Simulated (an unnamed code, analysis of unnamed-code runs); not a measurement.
# The vacancy V_S (site 2) in Li9S3N (Pm-3m) at charge 0

How does the lattice of Li9S3N (Pm-3m) respond to V_S (site 2) at charge 0, and which states lie at the filling edge? The model is a cell of 78 host atoms with 1 S taken out.

Program: the unnamed code. Level of theory: plane-wave PAW DFT, LDA; relaxation and single points of a defect supercell. Results are calculated unless marked as measured.

**1. Set-up**

The cell holds 77 atoms: 54 Li, 17 S and 6 N. Its edges and angles: a = 12.001 Å, b = 7.590 Å, c = 10.734 Å, α = 90.0°, β = 90.0°, γ = 108.4°. It derives from Li9S3N (space group Pm-3m). Nearest the centre at fractional (0.667, 0.833, 0.500): Li9 at 2.44 Å, Li57 at 2.44 Å, Li54 at 2.44 Å, Li3 at 2.44 Å, Li24 at 2.44 Å, Li51 at 2.44 Å, Li44 at 2.44 Å, Li26 at 2.44 Å.

Structure file:

```xyz
77
Lattice="10.7343 5.3671 0.0000 -5.3671 5.3671 0.0000 0.0000 0.0000 10.7343" Properties=species:S:1:pos:R:3 pbc="T T T"
Li   -1.1651    1.1651    4.2020
Li   -1.1651    6.5323    4.2020
Li    4.2020    6.5323    4.2020
Li    1.1651    1.1651    1.1651
Li    1.1651    6.5323    1.1651
Li    6.5323    6.5323    1.1651
Li   -1.1651    4.2020    4.2020
Li    4.2020    4.2020    4.2020
Li    4.2020    9.5692    4.2020
Li   -4.2020    4.2020    1.1651
Li    1.1651    4.2020    1.1651
Li    6.5323    4.2020    1.1651
Li   -1.1651    1.1651    1.1651
Li   -1.1651    6.5323    1.1651
Li    4.2020    6.5323    1.1651
Li   -1.1651    4.2020    1.1651
Li    4.2020    4.2020    1.1651
Li    4.2020    9.5692    1.1651
Li   -2.6836    2.6836    2.6836
Li    2.6836    2.6836    2.6836
Li    2.6836    8.0507    2.6836
Li   -4.2020    4.2020    4.2020
Li    1.1651    4.2020    4.2020
Li    6.5323    4.2020    4.2020
Li    1.1651    1.1651    4.2020
Li    1.1651    6.5323    4.2020
Li    6.5323    6.5323    4.2020
S    -2.6836    2.6836    0.0000
S     2.6836    2.6836    0.0000
S     2.6836    8.0507    0.0000
S     0.0000    2.6836    2.6836
S     5.3671    2.6836    2.6836
S     5.3671    8.0507    2.6836
S    -2.6836    5.3671    2.6836
S     2.6836    5.3671    2.6836
S     8.0507    5.3671    2.6836
N     0.0000    0.0000    0.0000
N     0.0000    5.3671    0.0000
N     5.3671    5.3671    0.0000
Li   -1.1651    1.1651    9.5692
Li   -1.1651    6.5323    9.5692
Li    4.2020    6.5323    9.5692
Li    1.1651    1.1651    6.5323
Li    1.1651    6.5323    6.5323
Li    6.5323    6.5323    6.5323
Li   -1.1651    4.2020    9.5692
Li    4.2020    4.2020    9.5692
Li    4.2020    9.5692    9.5692
Li   -4.2020    4.2020    6.5323
Li    1.1651    4.2020    6.5323
Li    6.5323    4.2020    6.5323
Li   -1.1651    1.1651    6.5323
Li   -1.1651    6.5323    6.5323
Li    4.2020    6.5323    6.5323
Li   -1.1651    4.2020    6.5323
Li    4.2020    4.2020    6.5323
Li    4.2020    9.5692    6.5323
Li   -2.6836    2.6836    8.0507
Li    2.6836    2.6836    8.0507
Li    2.6836    8.0507    8.0507
Li   -4.2020    4.2020    9.5692
Li    1.1651    4.2020    9.5692
Li    6.5323    4.2020    9.5692
Li    1.1651    1.1651    9.5692
Li    1.1651    6.5323    9.5692
Li    6.5323    6.5323    9.5692
S    -2.6836    2.6836    5.3671
S     2.6836    2.6836    5.3671
S     0.0000    2.6836    8.0507
S     5.3671    2.6836    8.0507
S     5.3671    8.0507    8.0507
S    -2.6836    5.3671    8.0507
S     2.6836    5.3671    8.0507
S     8.0507    5.3671    8.0507
N     0.0000    0.0000    5.3671
N     0.0000    5.3671    5.3671
N     5.3671    5.3671    5.3671
```

Known beforehand: the electronic dielectric constant, 4.54, and the static one, 11.18, from a response run on this crystal (DFPT, PBEsol) at that run's own cell.

The cell's shortest repeat is 7.6 Å.

**2. Relaxation, LDA**

Random displacements of about 0.03 Å break the site symmetry at the start, so that the relaxation can reach a distorted minimum if there is one. Forces are taken at the zone centre alone.

The input, q0.relax_smeared/input.yaml:

```yaml
crystal:
  lattice:
    - [10.73428144, 5.36714072, 0.0]
    - [-5.36714072, 5.36714072, 0.0]
    - [0.0, 0.0, 5.36714072]
  atoms:
    - { symbol: Li, position: [0.0, 0.21708368, 0.78291632] }
    - { symbol: Li, position: [0.33333333, 0.88375035, 0.78291632] }
    - { symbol: Li, position: [0.66666667, 0.55041701, 0.78291632] }
    - { symbol: Li, position: [0.14472245, 0.07236123, 0.21708368] }
    - { symbol: Li, position: [0.47805579, 0.73902789, 0.21708368] }
    - { symbol: Li, position: [0.81138912, 0.40569456, 0.21708368] }
    - { symbol: Li, position: [0.18861088, 0.59430544, 0.78291632] }
    - { symbol: Li, position: [0.52194421, 0.26097211, 0.78291632] }
    - { symbol: Li, position: [0.85527755, 0.92763877, 0.78291632] }
    - { symbol: Li, position: [0.0, 0.78291632, 0.21708368] }
    - { symbol: Li, position: [0.33333333, 0.44958299, 0.21708368] }
    - { symbol: Li, position: [0.66666667, 0.11624965, 0.21708368] }
    - { symbol: Li, position: [0.0, 0.21708368, 0.21708368] }
    - { symbol: Li, position: [0.33333333, 0.88375035, 0.21708368] }
    - { symbol: Li, position: [0.66666667, 0.55041701, 0.21708368] }
    - { symbol: Li, position: [0.18861088, 0.59430544, 0.21708368] }
    - { symbol: Li, position: [0.52194421, 0.26097211, 0.21708368] }
    - { symbol: Li, position: [0.85527755, 0.92763877, 0.21708368] }
    - { symbol: Li, position: [0.0, 0.5, 0.5] }
    - { symbol: Li, position: [0.33333333, 0.16666667, 0.5] }
    - { symbol: Li, position: [0.66666667, 0.83333333, 0.5] }
    - { symbol: Li, position: [0.0, 0.78291632, 0.78291632] }
    - { symbol: Li, position: [0.33333333, 0.44958299, 0.78291632] }
    - { symbol: Li, position: [0.66666667, 0.11624965, 0.78291632] }
    - { symbol: Li, position: [0.14472245, 0.07236123, 0.78291632] }
    - { symbol: Li, position: [0.47805579, 0.73902789, 0.78291632] }
    - { symbol: Li, position: [0.81138912, 0.40569456, 0.78291632] }
    - { symbol: S, position: [0.0, 0.5, 0.0] }
    - { symbol: S, position: [0.33333333, 0.16666667, 0.0] }
    - { symbol: S, position: [0.66666667, 0.83333333, 0.0] }
    - { symbol: S, position: [0.16666667, 0.33333333, 0.5] }
    - { symbol: S, position: [0.5, 0.0, 0.5] }
    - { symbol: S, position: [0.83333333, 0.66666667, 0.5] }
    - { symbol: S, position: [0.16666667, 0.83333333, 0.5] }
    - { symbol: S, position: [0.5, 0.5, 0.5] }
    - { symbol: S, position: [0.83333333, 0.16666667, 0.5] }
    - { symbol: "N", position: [0.0, 0.0, 0.0] }
    - { symbol: "N", position: [0.33333333, 0.66666667, 0.0] }
    - { symbol: "N", position: [0.66666667, 0.33333333, 0.0] }
  supercell: [1, 1, 2]
  defects: [{ vacancy: 68 }]
basis:
  ecutwfc: 420
  xc_grid: 2
hamiltonian:
  xc: lda
kpoints:
  mp_grid: { grid: [1, 1, 1] }
scf:
  occupations: { method: fermi_dirac, width: 0.01 }
  max_iter: 100
output:
  forces: true
  charged_corrections: { epsilon: 4.54, static_epsilon: 11.18 }
relax:
  f_tol: 0.01
  max_steps: 80
  random_displacement: { amplitude: 0.03, seed: 8 }
checkpoint:
  write: "../q0.relax_smeared.run"
  compress: false
  write_wavefunctions: true
  write_every: 100000
```

Command:

```sh
> dft run input.yaml --threads 4 --pin off --max-ram 7536MiB --backend cpu --events-out ev --progress --plain --runs-dir out
```

Numbers of over 12 decimals in the logs are rounded to 6 here.

The program printed:

```text
[... repeated set-up lines and file paths are left out, and long positions are rounded to six places ...]
Engine: dft, x86_64-unknown-linux-gnu
Pseudopotentials: kind: paw
Pseudopotential: Li, paw, valence charge 3, recommended cutoff 420 eV (normal), Li.paw
Pseudopotential: S, paw, valence charge 6, recommended cutoff 420 eV (normal), S.paw
Pseudopotential: N, paw, valence charge 5, recommended cutoff 420 eV (normal), N.paw
Functional definition: SPW92
  exchange = slater_x
  correlation = pw_c
Crystal: 77 atoms, lattice volume = 927.642 Å³
Basis set: ecut = 420 eV, 18037 PW (Γ), exchange–correlation on 162×108×144 points (8 copies of the dense FFT grid, shifted against one another)
Bands: 224, of which v1, the nominal top of the filled ones, is band 147 counted from 1 (146 counted from 0)
Symmetry: 1 space group operations
k-points: 1
Non-local potential: Li, projectors of the file, l = 0: 3, l = 1: 2, l = 2: 1
Non-local potential: S, projectors of the file, l = 0: 2, l = 1: 2, l = 2: 2
Non-local potential: N, projectors of the file, l = 0: 2, l = 1: 2, l = 2: 1
PAW form: soft (Blöchl's): semilocal exchange-correlation on the pseudo side does not see the compensation charge
PAW frozen core: S, regenerated for the run's functional, and the local potential with it (the file was generated under x = pbe(κ = 0.804, μ = 0.219515), c = pbe(β = 0.066725))
PAW frozen core: N, regenerated for the run's functional, and the local potential with it (the file was generated under x = pbe(κ = 0.804, μ = 0.219515), c = pbe(β = 0.066725))
PAW one-centre angular grid: Li, 110 points (default); XC on 64 Gauss nodes
PAW one-centre angular grid: S, 110 points (default); XC on 64 Gauss nodes
PAW one-centre angular grid: N, 110 points (default); XC on 64 Gauss nodes
Initial density: superposition of atomic densities (neutral atoms: chi_scale 0, normalization atom), corrected by the library's trained network
Initial wavefunctions: pseudopotential atomic-orbital guess
Functional: x = slater, c = lda
SCF iter   1: F=—  HF=-27995.319214 eV  |F-HF|=—  |Δ(HF+E_count)|=         —  Δρ=7.64e-3  dr2=3.86e-1  ethr=1.77e-3  ⟨swp⟩=6.0  Hψ=955  notcnv=0  defer=59
preconditioner: auto → Resta (q_TF=auto, 2.253 Å⁻¹)  ε∞=3.6  [insulator: Δε(μ)=1.477 eV  Ē_g=10.329 eV  σ=0.010 eV  W_gap=1.00  n_scr=176 (ndim 8)  ℏωp=16.6 eV  f_vac=0.000  D(μ)=0.00/eV (n_scr^D=0)  ε∞_Penn≈3.6]
SCF iter   2: F=—  HF=-27995.023918 eV  |F-HF|=—  |Δ(HF+E_count)|=   2.95e-1  Δρ=3.57e-3  dr2=8.96e-2  ethr=1.31e-4  ⟨swp⟩=2.0  Hψ=402  notcnv=0  defer=73
SCF iter   3: F=—  HF=-27994.963675 eV  |F-HF|=—  |Δ(HF+E_count)|=   6.02e-2  Δρ=5.96e-4  dr2=4.90e-3  ethr=3.05e-5  ⟨swp⟩=2.0  Hψ=302  notcnv=0  defer=73
SCF iter   4: F=—  HF=-27994.962639 eV  |F-HF|=—  |Δ(HF+E_count)|=   1.04e-3  Δρ=1.24e-4  dr2=1.98e-4  ethr=1.67e-6  ⟨swp⟩=2.0  Hψ=225  notcnv=0  defer=73
SCF iter   5: F=—  HF=-27994.962555 eV  |F-HF|=—  |Δ(HF+E_count)|=   8.40e-5  Δρ=3.03e-5  dr2=1.06e-5  ethr=6.75e-8  ⟨swp⟩=2.0  Hψ=227  notcnv=0  defer=73
SCF iter   6: F=-27994.962552 eV  HF=-27994.962553 eV  |F-HF|=4.44e-7  |Δ(HF+E_count)|=   2.00e-6  Δρ=7.21e-6  dr2=7.05e-7  ethr=8.50e-10  ⟨swp⟩=4.0  Hψ=528  notcnv=0
SCF 1 converged in 6 iterations: F = -27994.962552 eV  dr2 = 7.05e-7
  greatest PAW one-centre occupation: 1.000 electrons in one spin orbital (limit 2), on the Li atom at site 52 (counted from 0), in its partial waves of l = 0
relax step   1: F+E_penalty+E_count = -27994.96255229 eV  Δ(F+E_penalty+E_count) = +0.000e0 eV  max|allowed force component| = 3.234e-1 eV/Å  Δτ_max = 0.0000 Å  (6 SCF iters, dr2 threshold 2.50e-6 eV, accepted)
[... the SCF cycles and remarks between the steps are left out from here to the last step ...]
relax step   2: F+E_penalty+E_count = -27995.16206441 eV  Δ(F+E_penalty+E_count) = -1.995e-1 eV  max|allowed force component| = 1.902e-1 eV/Å  Δτ_max = 0.1253 Å  (6 SCF iters, dr2 threshold 6.53e-6 eV, accepted)
relax step   3: F+E_penalty+E_count = -27995.12930211 eV  Δ(F+E_penalty+E_count) = +3.276e-2 eV  max|allowed force component| = 1.854e-1 eV/Å  Δτ_max = 0.0551 Å  (6 SCF iters, dr2 threshold 2.26e-6 eV, rejected (line search))
relax step   4: F+E_penalty+E_count = -27995.20527459 eV  Δ(F+E_penalty+E_count) = -4.321e-2 eV  max|allowed force component| = 6.486e-2 eV/Å  Δτ_max = 0.0268 Å  (6 SCF iters, accepted)
relax step   5: F+E_penalty+E_count = -27995.21043592 eV  Δ(F+E_penalty+E_count) = -5.161e-3 eV  max|allowed force component| = 1.497e-2 eV/Å  Δτ_max = 0.0264 Å  (6 SCF iters, dr2 threshold 4.89e-7 eV, accepted)
SCF iter   1: F=—  HF=-27995.210762 eV  |F-HF|=—  |Δ(HF+E_count)|=         —  Δρ=2.22e-4  dr2=5.28e-4  ethr=2.43e-6  ⟨swp⟩=5.0  Hψ=619  notcnv=0  defer=71
SCF iter   2: F=—  HF=-27995.210672 eV  |F-HF|=—  |Δ(HF+E_count)|=   8.94e-5  Δρ=1.13e-4  dr2=1.29e-4  ethr=1.79e-7  ⟨swp⟩=1.0  Hψ=258  notcnv=0  defer=71
SCF iter   3: F=—  HF=-27995.210629 eV  |F-HF|=—  |Δ(HF+E_count)|=   4.37e-5  Δρ=1.43e-5  dr2=3.01e-6  ethr=4.39e-8  ⟨swp⟩=2.0  Hψ=293  notcnv=0  defer=71
SCF iter   4: F=—  HF=-27995.210573 eV  |F-HF|=—  |Δ(HF+E_count)|=   5.59e-5  Δρ=3.70e-6  dr2=1.34e-7  ethr=1.03e-9  ⟨swp⟩=2.0  Hψ=293  notcnv=0  defer=71
iter 5 did not close the SCF: its close was put off for the readings that it lacked (scf_convergence_deferred on its scf_iter line)
SCF iter   5: F=-27995.210573 eV  HF=-27995.210573 eV  |F-HF|=7.10e-9  |Δ(HF+E_count)|=   7.14e-9  Δρ=1.02e-6  dr2=1.18e-8  ethr=4.55e-11  ⟨swp⟩=2.0  Hψ=227  notcnv=0  defer=71
SCF iter   6: F=-27995.210573 eV  HF=-27995.210573 eV  |F-HF|=1.16e-10  |Δ(HF+E_count)|=   1.51e-9  Δρ=1.84e-7  dr2=4.34e-10  ethr=4.00e-12  ⟨swp⟩=1.0  Hψ=454  notcnv=0
SCF 6 converged in 6 iterations: F = -27995.210573 eV  dr2 = 4.34e-10
relax step   6: F+E_penalty+E_count = -27995.21057278 eV  Δ(F+E_penalty+E_count) = -1.369e-4 eV  max|allowed force component| = 8.591e-3 eV/Å  Δτ_max = 0.0095 Å  (6 SCF iters, accepted)
NSCF: frozen V_eff on 1 k-points
the band table was solved once a step of the walk had ended and its energy, with any forces and stress, was formed, with the checks that follow a solve (941 applications of the Hamiltonian). They found nothing against the state; [...]
SCF converged after 6 iterations
Free energy (F): -27995.210573 eV
Harris-Foulkes:  -27995.210573 eV  (|F-HF|=1.16e-10)
Internal energy: -27995.210573 eV  (E = F + TS)
E sigma→0 (E₀):  -27995.210573 eV
Fermi energy:    5.413966 eV
--- Per-component energies (eV) ---
  E_band       = -4404.265872
  E_kinetic    = 3875.903758
  E_local      = -9636.498460  (includes V_loc(G=0)·N_el)
  E_nonlocal   = -999.909116
  E_hartree    = 2975.584024
  E_xc         = -2617.033695
  E_vxc        = -2761.054111  (∫ρ·V_xc dr)
  E_paw        = -11379.743365  (= ΣΔE_a)
  E_vpaw       = -833.878103  (= ΣTr[D̂ρ^β])
  E_aug_tail   = 0.001839  (compensation charges beyond the density's cutoff)
  E_ewald      = -10216.600181
  E_core_change = 3.084622  (= ΣΔE_core)
  E_smearing   = -0.000000  (= −TS)
  E_closure    = -0.000000  (closes the sum)
  Σ components = -27995.210573   (vs F -27995.210573, Δ=0.00e0)
--- Forces (eV/Å), atoms counted from 1 ---
  atom   1  Li    -0.00357138    -0.00134460     0.00151525
  atom   2  Li     0.00380463    -0.00142830     0.00295432
  atom   3  Li    -0.00525129     0.00446086    -0.00081728
  [... 5 atoms left out ...]
  atom   9  Li    -0.00057827     0.00313921    -0.00240641
  [... 11 atoms left out ...]
  atom  21  Li     0.00230977     0.00057925    -0.00285964
  [... 2 atoms left out ...]
  atom  24  Li    -0.00660646    -0.00326051    -0.00117184
  [... 1 atom left out ...]
  atom  26  Li    -0.00163947     0.00408666    -0.00138130
  [... 17 atoms left out ...]
  atom  44  Li     0.00060912     0.00088126     0.00219692
  [... 6 atoms left out ...]
  atom  51  Li     0.00675244    -0.00501333     0.00169108
  [... 2 atoms left out ...]
  atom  54  Li     0.00771248     0.00317004     0.00104232
  [... 2 atoms left out ...]
  atom  57  Li    -0.00399723    -0.00022947    -0.00029403
  [... 2 atoms left out ...]
  atom  60  Li    -0.00138228     0.00159112     0.00661640
  [... 17 atoms left out ...]
  max |Σ_I F_I| component: 2.10e-6 eV/Å
--- Band table (eV) ---
  k-point 0: bands = ["-41.1628", "-41.1616", "-41.1590", "-41.1579", [... 216 left out ...] "11.7002", "12.0096", "12.0675", "12.0872"]
--- Relaxed structure (6 steps of the walk, 5 accepted, 0 SCFs on fresh bases) ---
  F+E_penalty+E_count = -27995.21057278 eV   max|allowed force component| = 8.591e-3 eV/Å
  atoms:
    - { symbol: Li, position: [-0.001570, 0.216996, 0.392811] }
    - { symbol: Li, position: [0.334608, 0.885199, 0.392770] }
    - { symbol: Li, position: [0.666610, 0.548300, 0.387492] }
    [... 5 atoms left out ...]
    - { symbol: Li, position: [0.854728, 0.927661, 0.388253] }
    [... 11 atoms left out ...]
    - { symbol: Li, position: [0.666512, 0.833683, 0.237656] }
    [... 2 atoms left out ...]
    - { symbol: Li, position: [0.666723, 0.118806, 0.387684] }
    [... 1 atom left out ...]
    - { symbol: Li, position: [0.478248, 0.739429, 0.388168] }
    [... 17 atoms left out ...]
    - { symbol: Li, position: [0.478217, 0.739516, 0.611817] }
    [... 6 atoms left out ...]
    - { symbol: Li, position: [0.666561, 0.119131, 0.612365] }
    [... 2 atoms left out ...]
    - { symbol: Li, position: [0.666385, 0.548592, 0.612173] }
    [... 2 atoms left out ...]
    - { symbol: Li, position: [0.854968, 0.927882, 0.611940] }
    [... 2 atoms left out ...]
    - { symbol: Li, position: [0.666551, 0.833655, 0.762086] }
    [... 17 atoms left out ...]
```

The job ended after 23 s (4 threads of Intel Xeon 6975P-C (Granite Rapids), shared host; peak memory 1 GiB).

The steps of the relaxation:

| step | energy less that of the first step (eV) | largest force component (eV/Å) |
| --- | --- | --- |
| 1 | 0.0000 | 0.3234 |
| 2 | -0.1995 | 0.1902 |
| 3 | -0.1668 | 0.1854 |
| 4 | -0.2427 | 0.0649 |
| 5 | -0.2479 | 0.0150 |
| 6 | -0.2480 | 0.0086 |

Relaxation step 3 was tried and not accepted.

The atoms that moved most (Å, from the sites as typed, ahead of the random displacement, the mean shift of all atoms taken out):

| atom | dx | dy | dz | length |
| --- | --- | --- | --- | --- |
| Li21 | -0.001 | 0.000 | -0.132 | 0.132 |
| Li60 | 0.000 | 0.000 | 0.130 | 0.130 |
| Li3 | 0.014 | -0.013 | -0.042 | 0.046 |
| Li51 | -0.014 | 0.013 | 0.042 | 0.046 |
| Li24 | -0.010 | 0.013 | -0.040 | 0.043 |
| Li54 | 0.010 | -0.013 | 0.039 | 0.043 |
| Li57 | -0.002 | -0.002 | 0.037 | 0.037 |
| Li44 | 0.002 | 0.002 | 0.036 | 0.036 |

The largest force component ends at 0.0086 eV/Å, within the tolerance of 0.01 eV/Å. The energy fell by 0.25 eV, counted from the randomly displaced start.

The atoms nearest to the centre after the run:

| atom | distance (Å) |
| --- | --- |
| Li9 | 2.454 |
| Li57 | 2.458 |
| Li26 | 2.458 |
| Li44 | 2.458 |
| Li54 | 2.473 |
| Li3 | 2.478 |
| Li24 | 2.479 |
| Li51 | 2.482 |

(Continued in part 2 of 2.)

[Logs are printed without paths, hosts, clocks, repeated set-up lines and the standing remarks that a program may print on its own settings, such as how far it seeks lower states.]

[Hosts, paths, dates, database ids (printed as entryN), source tags and the programs' standing remarks are cut or masked in the printed files.]

[A defect's name tells the site on which it was built; relaxed atoms can leave that site.]

[For some hosts the program warned that the k-mesh of the response run may be too coarse for force constants and the static dielectric constant; such warnings are not shown here.]
